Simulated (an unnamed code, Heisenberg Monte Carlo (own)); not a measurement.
# YFe2: the spin model worked by hand

The couplings of YFe2 come from one DFT run. What ordering temperature do they give in mean field, and can the program's values be reproduced by hand?

Program: the unnamed code. Level of theory: LDA; plane-wave spin-polarised DFT, collinear, default PAW files, exchange couplings from one run's states. Results are calculated unless marked as measured.

In doubt: couplings from runs with rigid moments are approximate, which bears on exchange couplings and what follows from them.

**1. Set-up**

Symmetry: Fd-3m, No. 227, cubic system. The conventional cell has a = 7.349 Å, b = 7.349 Å, c = 7.349 Å, α = 90.00°, β = 90.00°, γ = 90.00°. Nearest to Y lie 12 Fe at 3.05 Å and 4 Y at 3.18 Å. Fe has 6 Fe at 2.60 Å and 6 Y at 3.05 Å nearest. Farther neighbours are not listed.

**2. What the run gave**

File input.yaml:

```yaml
crystal:
  lattice:
    - [0.0, 3.6745894854, 3.6745894854]
    - [3.6745894854, 0.0, 3.6745894854]
    - [3.6745894854, 3.6745894854, 0.0]
  atoms:
    - { symbol: "Y", position: [0.25, 0.25, 0.25] }
    - { symbol: "Y", position: [0.0, 0.0, 0.0] }
    - { symbol: Fe, position: [0.625, 0.625, 0.625], spin: 1.9 }
    - { symbol: Fe, position: [0.125, 0.625, 0.625], spin: 1.9 }
    - { symbol: Fe, position: [0.625, 0.125, 0.625], spin: 1.9 }
    - { symbol: Fe, position: [0.625, 0.625, 0.125], spin: 1.9 }
magnetization:
  spin_polarized: true
kpoints:
  mp_grid: { grid: [10, 10, 10] }
  band_path:
    path:
      - [0.0, 0.0, 0.0]
      - [0.5, 0.0, 0.5]
      - [0.625, 0.25, 0.625]
      - [0.375, 0.375, 0.75]
      - [0.0, 0.0, 0.0]
      - [0.5, 0.5, 0.5]
      - [0.5, 0.25, 0.75]
    npoints: 11
hamiltonian:
  xc: lda
scf:
  occupations: { method: fermi_dirac, width: 0.1 }
  lower_state_search: "off"
output:
  write_bands: true
  eigenstates:
    nscf_kmesh: { grid: [14, 14, 14] }
    top_band: c86
    exchange_couplings: { magnetic: [{ species: Fe }] }
checkpoint:
  read: ground.run
```

Started as:

```console
$ dft run input.yaml --threads 4 --pin off --max-ram 8192MiB --backend cpu --events-out ev --progress --plain --runs-dir out
```

Numbers of over 12 decimals in the logs are rounded to 6 here.

Log:

```text
[...]
k-point 0 ↑: bands = [... 39 lower, 13.2860, 13.3181, 13.3181, 13.8160, 13.8160, 14.4482, 14.4482, 14.4482, ... 10 higher]
  k-point 1 ↑: bands = [... 39 lower, 13.2819, 13.3067, 13.3067, 13.8725, 13.8725, 14.3156, 14.3156, 14.3887, ... 10 higher]
  k-point 2 ↑: bands = [... 39 lower, 13.2713, 13.3052, 13.3052, 13.7012, 13.7012, 13.7100, 14.4481, 14.6404, ... 10 higher]
  k-point 46 ↓: bands = [... 39 lower, 13.9453, 14.2211, 14.2211, 14.8007, 14.8007, 15.3996, 15.3996, 15.7916, ... 10 higher]
[key lines of the parts left out:]
SCF converged after 2 iterations
Magnetization: 6.4843 μB (46.2422 up, 39.7578 down)
Free energy (F): -25171.061469 eV
Fermi energy:    14.221780 eV
```

Elapsed: 3.2 min, on 4 threads of Arm Neoverse V1, shared host; peak memory 1.5 GiB; 13 min of CPU time.

No rotation is typed; constrained moments failed or did not fit here, and the run fell back to rigid ones.

This run about the ferromagnetic state, at rigid moments, gave the couplings below. The convention is E = −Σ J_ij e_i·e_j over ordered pairs of unit vectors, so every pair counts twice and J > 0 favours parallel moments. The Fe atoms that carry the moments see the same couplings, so one of them stands for all; s is +1 for neighbours whose moment is parallel in this state and −1 for opposed ones.

```tsv
distance (Å)	neighbours z	s	J (meV)
2.60	6	+1	14.7
4.50	12	+1	-0.632
5.20	6	+1	2.36
5.20	6	+1	-1.05
```

Shells beyond 5.20 Å are left out: from this cut on the running sum stays, over the next shells, within 2.5 % of the sum out to 7.8 Å, so closeness to the program's value is partly built in; the exercise shows the formula.

**3. The molecular field**

Replace the neighbours of one spin by their thermal mean, ⟨e_j⟩ = s_j m ẑ. Since each pair enters the energy twice, the spin feels E = −h e_z with h = 2 J₀ m and J₀ = Σ z s J. A classical unit vector in this field has m = L(h/k_BT), and the Langevin function starts as L(x) ≈ x/3. A solution with m ≠ 0 first appears where 2 J₀/(3 k_BT) = 1.

| distance (Å) | z × s × J | term (meV) | running J₀ (meV) | 2 J₀/3k_B (K) |
| --- | --- | --- | --- | --- |
| 2.60 | 6 × (+1) × (14.7) | 88.2 | 88.2 | 682 |
| 4.50 | 12 × (+1) × (-0.632) | -7.58 | 80.6 | 624 |
| 5.20 | 6 × (+1) × (2.36) | 14.2 | 94.8 | 733 |
| 5.20 | 6 × (+1) × (-1.05) | -6.30 | 88.5 | 685 |

With k_B = 0.08617 meV/K: T = 2 × 88.48 / (3 × 0.08617) = 685 K. The program, summing all shells, gives 682 K.

**4. Energies of other orders**

The energy of a collinear order is −Σ z s J a spin, with the signs s of that order. Summed by program over every pair out to 7.8 Å, against the free energies of self-consistent runs at a smearing of 0.1 eV (meV a magnetic atom, above «ferro ++++»; q in fractions of the reciprocal vectors of the smallest cell):

| typed order | from the couplings | self-consistent | largest moment (μB) |
| --- | --- | --- | --- |
| antiferro q=(0,0,1/2) +−+−+−+− | 44.7 | 63.8 | 1.80 |
| antiferro q=(0,1/2,1/2) +−+−+−+− | 60.5 | 81.3 | 1.76 |
| antiferro q=(0,1/2,1/2) +−+−+−−+ | 91.6 | 111 | 1.77 |
| antiferro ++−− | 108 | 133 | 1.40 |

**5. Results**

```yaml
j0_from_the_table: 88.5 meV
mean_field_temperature_by_hand: 685 K
mean_field_temperature_of_the_program: 682 K
```

What this shows: The table gives J₀ = 88.5 meV and a mean-field temperature of 685 K, 0.32 % from the program's value. Summed by distance, the neighbours at 2.60 Å support the order most, with 88.2 meV. The negative terms, 2 of 4, work against the order and lower J₀ by 13.9 meV together. The couplings miss the energies of the other orders by up to 30 %; leaving out the last 1 Å of pairs moves the sums by up to 1.17 meV. Fluctuations lower the estimate: 381 K by Tyablikov, 434 K by Monte Carlo (own code), smoothed heat-capacity peak and 468 K by its susceptibility peak, against 682 K in mean field.

Caveats: Couplings at another state differ pair by pair by 37 % of their summed size (both at rigid moments), so a Heisenberg model is only rough here. In sibling runs with other settings (doping; 3 of 3 at rigid moments) the mean-field temperature, where this order stays the lowest by its couplings, runs from 483 to 775 K. This exercise is set only for crystals whose listed pairs give the program's mean-field value within 4 %, so that agreement is no test of the method. Temperatures are for classical spins of fixed length. Couplings at rigid moments can miss size and sign. The cell is a computed entry of a database, at its computed volume; whether it is the phase that this substance takes at low temperature was not checked, so the results belong to this structure alone. The program's own search for lower states was off in the run that this rests on.

[Logs and program files are shortened in this print: banners, set-up blocks, solver, clock and traceback lines can be left out without a mark of their own.]

[Logs are printed without paths, hosts, clocks, repeated set-up lines and the standing remarks that a program may print on its own settings, such as how far it seeks lower states.]

[Hosts, paths, dates, database ids (printed as entryN), source tags and the programs' standing remarks are cut or masked in the printed files.]

[Where a cell is said to come from a database of computed structures, the database is the Materials Project.]
